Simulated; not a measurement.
**How many bands does the GW gap of CdPS3 (C2/m) need?**

Aim: see how the G0W0 gap of CdPS3 (C2/m) on LDA moves with empty bands and screening cutoff, and what each rung costs.

Main program and level: unnamed code; G0W0 on LDA, plane waves, PAW; PAW set soft_1.

Most raw output is cut from this account.

## (1) The structure

It takes space group C2/m (No. 12, monoclinic). The conventional cell has a = 6.112 Å, b = 10.588 Å, c = 6.714 Å, α = 90.00°, β = 107.34°, γ = 90.00°. Nearest to Cd lie 6 S at 2.67 to 2.68 Å. Nearest to P lie 3 S at 2.03 Å and 1 P at 2.23 Å. Nearest to S lie 1 P at 2.03 Å and 2 Cd at 2.67 to 2.68 Å. Nearest to S lie 1 P at 2.03 Å and 2 Cd at 2.67 Å. Farther neighbours and most contacts between anions are not listed.

The structure was relaxed with LDA. The runs that relaxed it are not among those shown.

## (2) 142 empty bands, screening to 45 eV

Now the one-shot GW correction: screening in the RPA, then the self-energy of the levels asked for. This step takes PAW set soft_1 files.

File input.yaml:

```yaml
crystal:
  lattice:
    - [3.0560551965, -5.2941096503, -0.0068003025]
    - [3.0560551965, 5.2941096503, -0.0068003025]
    - [-1.9866538658, 0.0, 6.4138179339]
  atoms:
    - { symbol: Cd, position: [0.3322660722, 0.6677339278, 0.0] }
    - { symbol: Cd, position: [0.6677339278, 0.3322660722, 0.0] }
    - { symbol: P, position: [0.0566823479, 0.0566823479, 0.1739263278] }
    - { symbol: P, position: [0.9433176521, 0.9433176521, 0.8260736722] }
    - { symbol: S, position: [0.4036490254, 0.085201799, 0.2628025565] }
    - { symbol: S, position: [0.914798201, 0.5963509746, 0.7371974435] }
    - { symbol: S, position: [0.234917457, 0.234917457, 0.7408559568] }
    - { symbol: S, position: [0.765082543, 0.765082543, 0.2591440432] }
    - { symbol: S, position: [0.5963509746, 0.914798201, 0.7371974435] }
    - { symbol: S, position: [0.085201799, 0.4036490254, 0.2628025565] }
kpoints:
  mp_grid: { grid: [4, 4, 2] }
hamiltonian:
  xc: lda
  pseudopotentials: { kind: paw, paw: { folder: soft_1 }, xc_functional: pbe }
scf:
  occupations: { method: fixed }
gw:
  n_empty_bands: 142
  ecut_chi: 45
  qp_bands: [v3, c3]
  qp_kpoints: band_edges
  screening: { model: contour_deformation }
```

Command:

```bash
dft run input.yaml --threads 24 --pin off --max-ram 82944MiB --backend cuda --events-out ev --progress --plain --runs-dir out --devices 1 --max-vram 78GiB
```

The job ended after 5.4 s (1 × NVIDIA GB200 (shared by 2 runs) with 24 threads of Arm Neoverse V2, shared host; peak memory 1.3 GiB; 15 s of CPU time).

Numbers from this step:

* bands summed: 185
* RPA ε∞ on this mesh (eigenvalues): 5.016, 7.364, 7.370
* plane waves in the screening matrix: 147
* q-points in the mesh: 32
* G0W0 gap on the mesh: 2.983 eV
* k of the valence top: -0.5, -0.5, 0
* k of the conduction bottom: 0, 0, 0
* starting gap on the mesh: 1.777 eV
* Z at the valence top: 0.7668
* Z at the conduction bottom: 0.7977
* least direct G0W0 gap on the computed points: 3.466 eV

The gap on the mesh goes from 1.78 eV to 2.98 eV, a correction of +1.21 eV. Between the two edge states, bare exchange in place of the xc potential would open the gap by 7.35 eV, and correlation takes back 6.14 eV.

## (3) 402 empty bands, screening to 90 eV

Another rung: the empty bands reach about as high as the screening cutoff, so the two stay in balance.

input.yaml: that of step 2 with these lines changed.

```diff
@@ -24,4 +24,4 @@
 gw:
-  n_empty_bands: 142
-  ecut_chi: 45
+  n_empty_bands: 402
+  ecut_chi: 90
   qp_bands: [v3, c3]
```

It took 7.7 s on 1 × NVIDIA GB200 (shared by 2 runs) with 24 threads; peak memory 2 GiB; 23 s of CPU time.

This step gave:

| Item | Value |
| --- | --- |
| bands summed | 445 |
| RPA ε∞ on this mesh (eigenvalues) | 4.994, 7.297, 7.304 |
| plane waves in the screening matrix | 409 |
| q-points in the mesh | 32 |
| G0W0 gap on the mesh | 2.975 eV |
| k of the valence top | -0.5, -0.5, 0 |
| k of the conduction bottom | 0, 0, 0 |
| starting gap on the mesh | 1.777 eV |
| Z at the valence top | 0.7582 |
| Z at the conduction bottom | 0.7906 |
| least direct G0W0 gap on the computed points | 3.446 eV |

Against the run with 4×4×2 mesh, 142 empty bands, screening to 45 eV, PAW set soft_1 files, the gap moves by −0.007 eV.

## (4) 865 empty bands, screening to 150 eV

input.yaml: that of step 3 with these lines changed.

```diff
@@ -24,4 +24,4 @@
 gw:
-  n_empty_bands: 402
-  ecut_chi: 90
+  n_empty_bands: 865
+  ecut_chi: 150.0
   qp_bands: [v3, c3]
```

Elapsed: 22 s, on 1 × NVIDIA GB200 (shared by 2 runs) with 24 threads; peak memory 3.6 GiB.

Numbers from this step:

- bands summed: 908
- RPA ε∞ on this mesh (eigenvalues): 4.986, 7.268, 7.275
- plane waves in the screening matrix: 849
- G0W0 gap on the mesh: 3.010 eV
- k of the valence top: -0.5, -0.5, 0
- k of the conduction bottom: 0, 0, 0
- starting gap on the mesh: 1.777 eV
- least direct G0W0 gap on the computed points: 3.475 eV

Against the run with 4×4×2 mesh, 402 empty bands, screening to 90 eV, PAW set soft_1 files, the gap moves by +0.03 eV.

## (5) Changing the k mesh: 2×2×2 mesh, 402 empty bands, screening to 90 eV, PAW set soft_1 files

Only the mesh changes. It samples the long-range screening, which converges on its own terms. Bands and cutoff differ from the step before, so it is read against an earlier run that matches them.

input.yaml: that of step 4 with these lines changed.

```diff
@@ -17,3 +17,3 @@
 kpoints:
-  mp_grid: { grid: [4, 4, 2] }
+  mp_grid: { grid: [2, 2, 2] }
 hamiltonian:
@@ -24,4 +24,4 @@
 gw:
-  n_empty_bands: 865
-  ecut_chi: 150.0
+  n_empty_bands: 402
+  ecut_chi: 90
   qp_bands: [v3, c3]
```

It took 3.4 s on 1 × NVIDIA GB200 (shared by 2 runs) with 24 threads; peak memory 1.5 GiB.

This step gave:

```
bands summed                                 : 445
RPA ε∞ on this mesh (eigenvalues)            : 5.395, 8.600, 8.637
plane waves in the screening matrix          : 409
G0W0 gap on the mesh                         : 2.957 eV
k of the valence top                         : -0.5, -0.5, 0
k of the conduction bottom                   : 0, 0, 0
starting gap on the mesh                     : 1.763 eV
least direct G0W0 gap on the computed points : 3.428 eV
```

Against the run with 4×4×2 mesh, 402 empty bands, screening to 90 eV, PAW set soft_1 files, the gap moves by −0.018 eV.

## (6) Changing the frequency model: 4×4×2 mesh, 402 empty bands, screening to 90 eV, plasmon pole, PAW set soft_1 files

A plasmon pole stands in for the full frequency dependence of the screening; this run shows what that costs in accuracy.

input.yaml: that of step 5 with these lines changed.

```diff
@@ -17,3 +17,3 @@
 kpoints:
-  mp_grid: { grid: [2, 2, 2] }
+  mp_grid: { grid: [4, 4, 2] }
 hamiltonian:
@@ -28,2 +28,2 @@
   qp_kpoints: band_edges
-  screening: { model: contour_deformation }
+  screening: { model: godby_needs }
```

Wall time 11 s (1 × NVIDIA GB200 (shared by 2 runs) with 24 threads); peak memory 2.4 GiB.

This step gave:

```yaml
bands_summed: 445
plasmon_pole_fit_frequency: 23.91 eV
rpa_eps_infinity_on_this_mesh_eigenvalues: 4.994, 7.297, 7.304
plane_waves_in_the_screening_matrix: 409
g0w0_gap_on_the_mesh: 2.988 eV
k_of_the_valence_top: -0.5, -0.5, 0
k_of_the_conduction_bottom: 0, 0, 0
starting_gap_on_the_mesh: 1.777 eV
least_direct_g0w0_gap_on_the_computed_points: 3.464 eV
```

Against the run with 4×4×2 mesh, 402 empty bands, screening to 90 eV, PAW set soft_1 files, the gap moves by +0.013 eV.

## (7) Changing the files: 4×4×2 mesh, 402 empty bands, screening to 90 eV, hard PAW files

Other atomic data (hard PAW) test the pseudisation: the cutoff goes from 420 to 600 eV, with the same valence electrons.

This step: G0W0 on LDA, plane waves, PAW.

input.yaml: that of step 6 with these lines changed.

```diff
@@ -20,3 +20,3 @@
   xc: lda
-  pseudopotentials: { kind: paw, paw: { folder: soft_1 }, xc_functional: pbe }
+  pseudopotentials: { kind: paw, source: dft }
 scf:
@@ -28,2 +28,2 @@
   qp_kpoints: band_edges
-  screening: { model: godby_needs }
+  screening: { model: contour_deformation }
```

Run time: 12 s. Hardware: 1 × NVIDIA GB200 (shared by 2 runs) with 24 threads; peak memory 2.5 GiB; 32 s of CPU time.

Numbers from this step:

```
bands summed                                 : 445
RPA ε∞ on this mesh (eigenvalues)            : 4.995, 7.297, 7.305
plane waves in the screening matrix          : 409
G0W0 gap on the mesh                         : 2.962 eV
k of the valence top                         : -0.5, -0.5, 0
k of the conduction bottom                   : 0, 0, 0
starting gap on the mesh                     : 1.777 eV
least direct G0W0 gap on the computed points : 3.435 eV
```

Against the run with 4×4×2 mesh, 402 empty bands, screening to 90 eV, PAW set soft_1 files, the gap moves by −0.013 eV.

## (8) The runs together

Times are wall times on 1 × NVIDIA GB200 (shared by 2 runs) with 24 threads of Arm Neoverse V2, shared host, good to a factor of about two.

| mesh | files | frequency | bands summed | cutoff (eV) | start (eV) | G0W0 (eV) | time | host memory (GiB) |
| --- | --- | --- | --- | --- | --- | --- | --- | --- |
| 4×4×2 | PAW set soft_1 | contour deformation | 185 | 45 | 1.777 | 2.983 | 5.4 s | 1.3 |
| 4×4×2 | PAW set soft_1 | contour deformation | 445 | 90 | 1.777 | 2.975 | 7.7 s | 2.0 |
| 4×4×2 | PAW set soft_1 | contour deformation | 908 | 150 | 1.777 | 3.010 | 22 s | 3.6 |
| 2×2×2 | PAW set soft_1 | contour deformation | 445 | 90 | 1.763 | 2.957 | 3.4 s | 1.5 |
| 4×4×2 | PAW set soft_1 | plasmon pole | 445 | 90 | 1.777 | 2.988 | 11 s | 2.4 |
| 4×4×2 | hard PAW | contour deformation | 445 | 90 | 1.777 | 2.962 | 12 s | 2.5 |

How the two edges are built up, in eV (the quasiparticle level is the starting level plus Σx plus Σc less Vxc):

| run | edge | start | Σx | Σc | Vxc | Z | QP |
| --- | --- | --- | --- | --- | --- | --- | --- |
| 185 bands | valence top | 6.66 | -19.62 | 2.56 | -17.05 | 0.77 | 6.65 |
| 185 bands | conduction bottom | 8.44 | -10.22 | -3.59 | -15.00 | 0.80 | 9.64 |
| 445 bands | valence top | 6.66 | -19.62 | 2.18 | -17.05 | 0.76 | 6.28 |
| 445 bands | conduction bottom | 8.44 | -10.22 | -3.97 | -15.00 | 0.79 | 9.25 |
| 908 bands | valence top | 6.66 | -19.62 | 1.94 | -17.05 | 0.76 | 6.03 |
| 908 bands | conduction bottom | 8.44 | -10.22 | -4.18 | -15.00 | 0.79 | 9.04 |

## (9) Summary of results

```yaml
185_bands_45_ev: 2.983 eV
445_bands_90_ev: 2.975 eV
908_bands_150_ev: 3.010 eV
mesh_and_start: 4×4×2, LDA
```

From 185 to 908 bands the gap moves by +0.03 eV while the time grows 4.0-fold. Σc changes by −0.62 eV at the valence top and −0.59 eV at the conduction bottom, so the levels themselves move more than the gap between them. The gap turns back along the series, so no limit is drawn from it. On the 2×2×2 mesh in place of 4×4×2 the gap differs by −0.02 eV, of which −0.01 eV is already in the start. The plasmon-pole model gives +0.01 eV against contour deformation, 1 % of the correction, and saved no time in this program. Hard PAW files move the gap by −0.01 eV at equal bands and cutoff, +0.00 eV of it in the start. The 4×4×2 mesh is coarse for this cell (its supercell is 13 Å along the shortest edge). The RPA ε∞ on it, from the LDA start, is 4.99 and 7.27; such meshes misread the long-range screening, most where the gap is narrow. The many-body steps are scalar-relativistic: spin-orbit coupling is not in them.

[Paths, hosts, dates, memory and timing lines, banners, echoed tables and standing remarks are left out of the program output.]

[Logs are printed without paths, hosts, clocks, repeated set-up lines and the standing remarks that a program may print on its own settings, such as how far it seeks lower states.]

[Runs of the session that timed out or met a known fault of the program may be left out.]

[Cells called generated may have been cut or substituted from an entry of the Crystallography Open Database or the Materials Project.]

[Hosts, paths, dates, database ids (printed as entryN), source tags and the programs' standing remarks are cut or masked in the printed files.]
